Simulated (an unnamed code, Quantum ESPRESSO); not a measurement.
# Ir(100), 5 layers, one monolayer of Co on bridge sites: vacuum level and surface dipole, part 5 of 10

Wanted: work functions and the surface dipole of Ir(100), 5 layers, one monolayer of Co on bridge sites at several levels, with their cost.

Quantum ESPRESSO 7.5; plane-wave DFT, PBE, GBRV ultrasoft pseudopotentials; geometry and cross-check by the unnamed code with PAW datasets.

So far. Step 10 (Ground state: open boundaries by the effective …): The upper level is 4.353 eV against 4.346 eV from the periodic run.

## (11) Ground state, with startingpot = atomic

Level of this step: plane-wave DFT, vdW-DF-cx, GBRV ultrasoft pseudopotentials made under PBE (Quantum ESPRESSO 7.5). input_dft overrides the functional of the files.

Contents of gbrv-vdw-df-cx.try.in:

```
&control
  prefix = 'gbrv-vdw-df-cx'
  outdir = './out'
  pseudo_dir = './pseudo'
  calculation = 'scf'
  tprnfor = .true.
/
&system
  ibrav = 0
  nat = 6
  ntyp = 2
  ecutwfc = 40
  ecutrho = 200
  input_dft = 'vdw-df-cx'
  occupations = 'smearing'
  smearing = 'mv'
  degauss = 0.02
  assume_isolated = 'esm'
  esm_bc = 'bc1'
/
&electrons
  conv_thr = 1e-07
  mixing_beta = 0.4
  electron_maxstep = 120
  mixing_mode = 'local-TF'
/
ATOMIC_SPECIES
  Ir  192.2170  ir_pbe_v1.2.uspp.F.UPF
  Co  58.9332  co_pbe_v1.2.uspp.F.UPF
CELL_PARAMETERS angstrom
  2.71529003980000 0.00000000000000 0.00000000000000
  0.00000000000000 2.71529003980000 0.00000000000000
  0.00000000000000 0.00000000000000 26.68000000000000
ATOMIC_POSITIONS crystal
  Ir  0.000000000000 0.000000000000 -0.181805035141
  Ir  0.500000000000 0.500000000000 -0.109841017141
  Ir  0.000000000000 0.000000000000 -0.037876999141
  Ir  0.500000000000 0.500000000000 0.036416219551
  Ir  0.000000000000 0.000000000000 0.108221843622
  Co  0.500000000000 0.000000000000 0.181805035141
K_POINTS automatic
  10 10 1 0 0 0
```

Run with:

```
$ OMP_NUM_THREADS=1 mpirun -n 4 pw.x -nk 4 -in gbrv-vdw-df-cx.try.in > gbrv-vdw-df-cx.try.out
```

What it wrote:

```text
[banner, memory and clock lines left out]
Program PWSCF v.7.5 starts

          URL

     IMPORTANT: XC functional enforced from input :
     Exchange-correlation= VDW-DF-CX
                           (   1   4  27   0   1   0   0)
     Any further DFT definition will be discarded
     Please, verify this is what you really want

     Message from routine setup:
     using ibrav=0 with symmetry is DISCOURAGED, use correct ibrav instead

     G-vector sticks info

     bravais-lattice index     =            0
     lattice parameter (alat)  =       5.1312  a.u.
     unit-cell volume          =    1327.4399 (a.u.)^3
     number of atoms/cell      =            6
     number of atomic types    =            2
     number of electrons       =        92.00
     number of Kohn-Sham states=           55
     kinetic-energy cutoff     =      40.0000  Ry
     charge density cutoff     =     200.0000  Ry
     scf convergence threshold =      1.0E-07
     mixing beta               =       0.4000
     number of iterations used =            8  local-TF  mixing
     Exchange-correlation= VDW-DF-CX
                           (   1   4  27   0   1   0   0)

     Effective Screening Medium Method
     Boundary Conditions: Vacuum-Slab-Vacuum
     total charge in unit cell        =   0.0000
     grid points for fit at edges     =        4

     celldm(1)=   5.131155  celldm(2)=   0.000000  celldm(3)=   0.000000
     celldm(4)=   0.000000  celldm(5)=   0.000000  celldm(6)=   0.000000

     crystal axes: (cart. coord. in units of alat)
               a(1) = (   1.000000   0.000000   0.000000 )
               a(2) = (   0.000000   1.000000   0.000000 )
               a(3) = (   0.000000   0.000000   9.825838 )

     reciprocal axes: (cart. coord. in units 2 pi/alat)
               b(1) = (  1.000000  0.000000  0.000000 )
               b(2) = (  0.000000  1.000000  0.000000 )
               b(3) = (  0.000000  0.000000  0.101772 )

     PseudoPot. # 1 for Ir read from file:
     ./pseudo/ir_pbe_v1.2.uspp.F.UPF
     Pseudo is Ultrasoft + core correction, Zval = 15.0
     Generated by new atomic code, or converted to UPF format
     Using radial grid of  983 points,  7 beta functions with:
                l(1) =   0
                l(2) =   0
                l(3) =   1
                l(4) =   1
                l(5) =   1
                l(6) =   2
                l(7) =   2
     Q(r) pseudized with  8 coefficients,  rinner =    1.400   1.400   1.400
                                                       1.400   1.400

     PseudoPot. # 2 for Co read from file:
     ./pseudo/co_pbe_v1.2.uspp.F.UPF
     Pseudo is Ultrasoft + core correction, Zval = 17.0
     Generated by new atomic code, or converted to UPF format
     Using radial grid of  863 points,  6 beta functions with:
                l(1) =   0
                l(2) =   0
                l(3) =   1
[...]
c_bands:  1 eigenvalues not converged
     c_bands:  3 eigenvalues not converged
     c_bands:  3 eigenvalues not converged
     ethr =  1.00E-02,  avg # of iterations = 45.5

     negative rho (up, down):  2.521E+00 0.000E+00

     total energy              =   -2158.37323019 Ry
     estimated scf accuracy    <   29551.31008769 Ry

     iteration #  3     ecut=    40.00 Ry     beta= 0.40
     Davidson diagonalization with overlap
     ethr =  1.00E-02,  avg # of iterations =  1.3

     negative rho (up, down):  7.729E+00 0.000E+00

     total energy              =      17.91980406 Ry
     estimated scf accuracy    <   27250.38205409 Ry

     iteration #  4     ecut=    40.00 Ry     beta= 0.40
     Davidson diagonalization with overlap
     ethr =  1.00E-02,  avg # of iterations = 48.7

     negative rho (up, down):  5.397E+00 0.000E+00

     total energy              =   -3422.58250343 Ry
     estimated scf accuracy    <   31825.08896840 Ry

     iteration #  5     ecut=    40.00 Ry     beta= 0.40
     Davidson diagonalization with overlap
     ethr =  1.00E-02,  avg # of iterations =  6.6

     negative rho (up, down):  4.604E+00 0.000E+00

     total energy              =   -2815.06540284 Ry
     estimated scf accuracy    <   32161.07167909 Ry

     iteration #  6     ecut=    40.00 Ry     beta= 0.40
     Davidson diagonalization with overlap
     ethr =  1.00E-02,  avg # of iterations =  1.5

     negative rho (up, down):  4.372E+01 0.000E+00

     total energy              =   -9593.95177040 Ry
     estimated scf accuracy    <   31364.30876934 Ry

     iteration #  7     ecut=    40.00 Ry     beta= 0.40
     Davidson diagonalization with overlap
     c_bands:  1 eigenvalues not converged
     ethr =  1.00E-02,  avg # of iterations = 17.9

     negative rho (up, down):  4.504E+01 0.000E+00

     total energy              =   -9168.19930876 Ry
     estimated scf accuracy    <   40027.65448933 Ry

     iteration #  8     ecut=    40.00 Ry     beta= 0.40
     Davidson diagonalization with overlap
     ethr =  1.00E-02,  avg # of iterations =  4.6

     negative rho (up, down):  4.109E+01 0.000E+00

     total energy              =  -17172.12308923 Ry
     estimated scf accuracy    <   39611.66241239 Ry

     iteration #  9     ecut=    40.00 Ry     beta= 0.40
     Davidson diagonalization with overlap
     ethr =  1.00E-02,  avg # of iterations =  3.0

     negative rho (up, down):  4.222E+01 0.000E+00

     total energy              =  -20343.32319332 Ry
     estimated scf accuracy    <   45884.45267958 Ry

     iteration # 10     ecut=    40.00 Ry     beta= 0.40
     Davidson diagonalization with overlap
     c_bands:  1 eigenvalues not converged
     c_bands:  5 eigenvalues not converged
     c_bands:  5 eigenvalues not converged
     c_bands:  1 eigenvalues not converged
     c_bands:  3 eigenvalues not converged
     c_bands:  1 eigenvalues not converged
     ethr =  1.00E-02,  avg # of iterations = 16.4

     negative rho (up, down):  1.574E+02 0.000E+00

     total energy              =   56267.03092760 Ry
     estimated scf accuracy    <   47609.79292129 Ry

     iteration # 11     ecut=    40.00 Ry     beta= 0.40
     Davidson diagonalization with overlap

 %%%%%%%%%%%%%%%%%%%%%%%%%%%%%%%%%%%%%%%%%%%%%%%%%%%%%%%%%%%%%%%%%%%%%%%%%%%%%%
     Error in routine c_bands (1):
     too many bands are not converged
 %%%%%%%%%%%%%%%%%%%%%%%%%%%%%%%%%%%%%%%%%%%%%%%%%%%%%%%%%%%%%%%%%%%%%%%%%%%%%%

     stopping ...
[the rest left out]
```

This try failed: “c_bands (1): too many bands are not converged”.

The message: “c_bands (1): too many bands are not converged”. The message is a late symptom: the SCF loop had diverged, with an estimated accuracy of 4.76e+04 Ry in its last cycle.

## (12) SCF with pw.x

gbrv-vdw-df-cx.pre.in, as its differences from the input of step 11:

```diff
@@ -1,3 +1,3 @@
 &control
-  prefix = 'gbrv-vdw-df-cx'
+  prefix = 'gbrv-vdw-df-cx.pre'
   outdir = './out'
@@ -17,7 +17,5 @@
   degauss = 0.02
-  assume_isolated = 'esm'
-  esm_bc = 'bc1'
 /
 &electrons
-  conv_thr = 1e-07
+  conv_thr = 1e-05
   mixing_beta = 0.4
```

Run with:

```
$ OMP_NUM_THREADS=1 mpirun -n 4 pw.x -nk 4 -in gbrv-vdw-df-cx.pre.in > gbrv-vdw-df-cx.pre.out
```

What it wrote:

```text
[banner, memory and clock lines left out]
Program PWSCF v.7.5 starts
[citation notice left out]

[...]
Message from routine setup:
[...]
bravais-lattice index     =            0
     lattice parameter (alat)  =       5.1312  a.u.
     unit-cell volume          =    1327.4399 (a.u.)^3
     number of atoms/cell      =            6
     number of atomic types    =            2
     number of electrons       =        92.00
     number of Kohn-Sham states=           55
     kinetic-energy cutoff     =      40.0000  Ry
     charge density cutoff     =     200.0000  Ry
     scf convergence threshold =      1.0E-05
     mixing beta               =       0.4000
     number of iterations used =            8  local-TF  mixing
     Exchange-correlation= VDW-DF-CX
                           (   1   4  27   0   1   0   0)

[...]
PseudoPot. # 1 for Ir read from file:
     ./pseudo/ir_pbe_v1.2.uspp.F.UPF
     Pseudo is Ultrasoft + core correction, Zval = 15.0
     Generated by new atomic code, or converted to UPF format
     Using radial grid of  983 points,  7 beta functions with:
                l(1) =   0
                l(2) =   0
                l(3) =   1
                l(4) =   1
                l(5) =   1
                l(6) =   2
                l(7) =   2
     Q(r) pseudized with  8 coefficients,  rinner =    1.400   1.400   1.400
                                                       1.400   1.400

     PseudoPot. # 2 for Co read from file:
     ./pseudo/co_pbe_v1.2.uspp.F.UPF
     Pseudo is Ultrasoft + core correction, Zval = 17.0
     Generated by new atomic code, or converted to UPF format
     Using radial grid of  863 points,  6 beta functions with:
                l(1) =   0
                l(2) =   0
                l(3) =   1
                l(4) =   1
                l(5) =   2
                l(6) =   2
     Q(r) pseudized with  8 coefficients,  rinner =    1.200   1.200   1.200
                                                       1.200   1.200

     atomic species   valence    mass     pseudopotential
     Ir               15.00   192.21700     Ir( 1.00)
     Co               17.00    58.93320     Co( 1.00)

      4 Sym. Ops. (no inversion) found

[...]
number of k points=    36  Marzari-Vanderbilt smearing, width (Ry)=  0.0200
[...]
Dense  grid:    63583 G-vectors     FFT dimensions: (  24,  24, 240)

     Smooth grid:    45511 G-vectors     FFT dimensions: (  24,  24, 216)

     Check: negative core charge=   -0.000006

     Initial potential from superposition of free atoms

     starting charge      88.4998, renormalised to      92.0000

     negative rho (up, down):  1.838E+00 0.000E+00

     %%%%%%%%%%%%%%%%%%%%%%%%%%%%%%%%%%%%%%%%%%%%%%%%%%%%%%%%%%%%%%%%%%%%%%%%
     %                                                                      %
     % You are using vdW-DF, which was implemented by the Thonhauser group. %
     % possible and the two reviews that describe the various versions:     %
     %                                                                      %
     %                                                                      %
     % If you are calculating stress with vdW-DF, please also cite:         %
     %                                                                      %
     %                                                                      %
     %%%%%%%%%%%%%%%%%%%%%%%%%%%%%%%%%%%%%%%%%%%%%%%%%%%%%%%%%%%%%%%%%%%%%%%%

     %%%%%%%%%%%%%%%%%%%%%%%%%%%%%%%%%%%%%%%%%%%%%%%%%%%%%%%%%%%%%%%%%%%%%%%%
     %                                                                      %
     %  vdW-DF NEWS:                                                        %
     %                                                                      %
     %  * vdW-DF3 is now available. DOI: 10.1021/acs.jctc.0c00471           %
     %    use with input_dft = 'vdW-DF3-opt1' or 'vdW-DF3-opt2'             %
     %                                                                      %
     %  * Unscreened and range-separated hybrid vdW-DF-cx functionals       %
     %    DOI: 10.1063/1.4986522 and 10.1088/1361-648X/ac2ad2               %
     %    use with input_dft = 'vdW-DF-cx0'    and 'vdW-DF-ahcx'            %
     %  * Unscreened and range-separated hybrid vdW-DF2-b86r functionals    %
     %    DOI: 10.1063/1.4986522 and DOI: 10.1103/PhysRevX.12.041003        %
     %    use with input_dft = 'vdW-DF2-br0' and 'vdW-DF2-ahbr'             %
     %                                                                      %
     %%%%%%%%%%%%%%%%%%%%%%%%%%%%%%%%%%%%%%%%%%%%%%%%%%%%%%%%%%%%%%%%%%%%%%%%

     Starting wfcs are   73 randomized atomic wfcs

     Self-consistent Calculation

     iteration #  1     ecut=    40.00 Ry     beta= 0.40
     Davidson diagonalization with overlap
     ethr =  1.00E-02,  avg # of iterations =  9.2

     negative rho (up, down):  1.910E+00 0.000E+00

     total energy              =   -1174.98571882 Ry
     estimated scf accuracy    <    2603.43239588 Ry

     iteration #  2     ecut=    40.00 Ry     beta= 0.40
[...]
negative rho (up, down):  2.023E+00 0.000E+00

[...]
total energy              =   -1205.38933162 Ry
     estimated scf accuracy    <     340.04051610 Ry

     iteration #  3     ecut=    40.00 Ry     beta= 0.40
[...]
negative rho (up, down):  1.981E+00 0.000E+00

[...]
total energy              =   -1207.09352587 Ry
     estimated scf accuracy    <      25.02403945 Ry

     iteration #  4     ecut=    40.00 Ry     beta= 0.40
[...]
negative rho (up, down):  1.907E+00 0.000E+00

[...]
total energy              =   -1206.70873649 Ry
     estimated scf accuracy    <      11.96416621 Ry

     iteration #  5     ecut=    40.00 Ry     beta= 0.40
[...]
negative rho (up, down):  1.851E+00 0.000E+00

[...]
total energy              =   -1207.15133735 Ry
     estimated scf accuracy    <      18.41542867 Ry

     iteration #  6     ecut=    40.00 Ry     beta= 0.40
[...]
negative rho (up, down):  1.803E+00 0.000E+00

[...]
total energy              =   -1206.94208036 Ry
     estimated scf accuracy    <       7.35526190 Ry

[...]
iteration # 26     ecut=    40.00 Ry     beta= 0.40
[...]
negative rho (up, down):  1.565E+00 0.000E+00

[...]
total energy              =   -1205.95601908 Ry
     estimated scf accuracy    <       0.00028143 Ry

     iteration # 27     ecut=    40.00 Ry     beta= 0.40
[...]
negative rho (up, down):  1.563E+00 0.000E+00

[...]
total energy              =   -1205.95607536 Ry
     estimated scf accuracy    <       0.00004476 Ry

     iteration # 28     ecut=    40.00 Ry     beta= 0.40
[...]
negative rho (up, down):  1.562E+00 0.000E+00

[...]
total energy              =   -1205.95608567 Ry
     estimated scf accuracy    <       0.00009202 Ry

     iteration # 29     ecut=    40.00 Ry     beta= 0.40
[...]
negative rho (up, down):  1.562E+00 0.000E+00

[...]
End of self-consistent calculation

          k = 0.0000 0.0000 0.0000 (  5709 PWs)   bands (ev):

   -87.4850 -50.9658 -50.7978 -50.6605 -42.8867 -42.7456 -42.4868 -42.4740
   -42.4735 -42.4073 -42.4009 -42.3005 -42.2828 -42.2762 -42.2076 -42.1718
   -41.7043 -41.6541 -41.6430  -3.4480  -2.2532  -0.8054  -0.5482  -0.0319
     0.0701   0.5217   1.4588   1.8524   2.3151   2.9228   3.3862   3.4585
     3.9862   4.2097   4.3378   4.5372   5.0785   5.1198   5.3988   5.4308
     5.7966   6.0029   6.1086   6.3063   6.3587   6.3907   6.8541   7.1386
     7.2480   7.5136   7.5780   7.5861   7.8925   8.0777   8.1930

          k = 0.0000 0.1000 0.0000 (  5669 PWs)   bands (ev):

   -87.4844 -50.9653 -50.7973 -50.6669 -42.8725 -42.7492 -42.5430 -42.4981
   -42.4653 -42.4028 -42.4017 -42.3397 -42.2818 -42.2816 -42.2082 -42.2054
   -41.7022 -41.6913 -41.6403  -3.1665  -2.0106  -0.5999  -0.3542   0.1839
     0.2760   0.7355   1.6011   1.9298   2.4249   3.0443   3.3726   3.4633
     3.8000   3.9701   4.0720   4.6354   4.9325   4.9368   5.4202   5.6064
     5.8000   5.8202   5.8435   5.9799   6.3944   6.4301   6.7689   6.8368
     6.8884   7.3441   7.5514   7.6089   7.8653   8.2127   8.5381

[...]
the Fermi energy is     6.9068 ev

!    total energy              =   -1205.95608737 Ry
     estimated scf accuracy    <       0.00000033 Ry
     smearing contrib. (-TS)   =       0.00203584 Ry
     internal energy E=F+TS    =   -1205.95812321 Ry

     The total energy is F=E-TS. E is the sum of the following terms:
     one-electron contribution =  -10951.86537129 Ry
     hartree contribution      =    5502.33582347 Ry
     xc contribution           =    -283.05997047 Ry
     ewald contribution        =    4526.63139507 Ry

     convergence has been achieved in  29 iterations

     negative rho (up, down):  1.562E+00 0.000E+00

     Forces acting on atoms (cartesian axes, Ry/au):

     atom    1 type  1   force =     0.00000000    0.00000000    0.03923799
     atom    2 type  1   force =     0.00000000    0.00000000   -0.03152054
     atom    3 type  1   force =     0.00000000    0.00000000    0.00640160
     atom    4 type  1   force =     0.00000000    0.00000000    0.00066568
     atom    5 type  1   force =     0.00000000    0.00000000    0.00220136
     atom    6 type  2   force =     0.00000000    0.00000000   -0.01698610

     Total force =     0.053553     Total SCF correction =     0.004343

[...]
```

Numbers from this step:

| Property | Result |
| --- | --- |
| free energy | -16407.8684 eV |
| Fermi energy | 6.907 eV |

[end of part 5 of 10]

[Logs are printed without paths, hosts, clocks, repeated set-up lines and the standing remarks that a program may print on its own settings, such as how far it seeks lower states.]

[Hosts, paths, dates, database ids (printed as entryN), source tags and the programs' standing remarks are cut or masked in the printed files.]

[Maps of the electrostatic potential energy from the unnamed code leave out the sawtooth potential of an applied field or a dipole correction, so their vacuum need not be flat; planar profiles and work functions include it.]
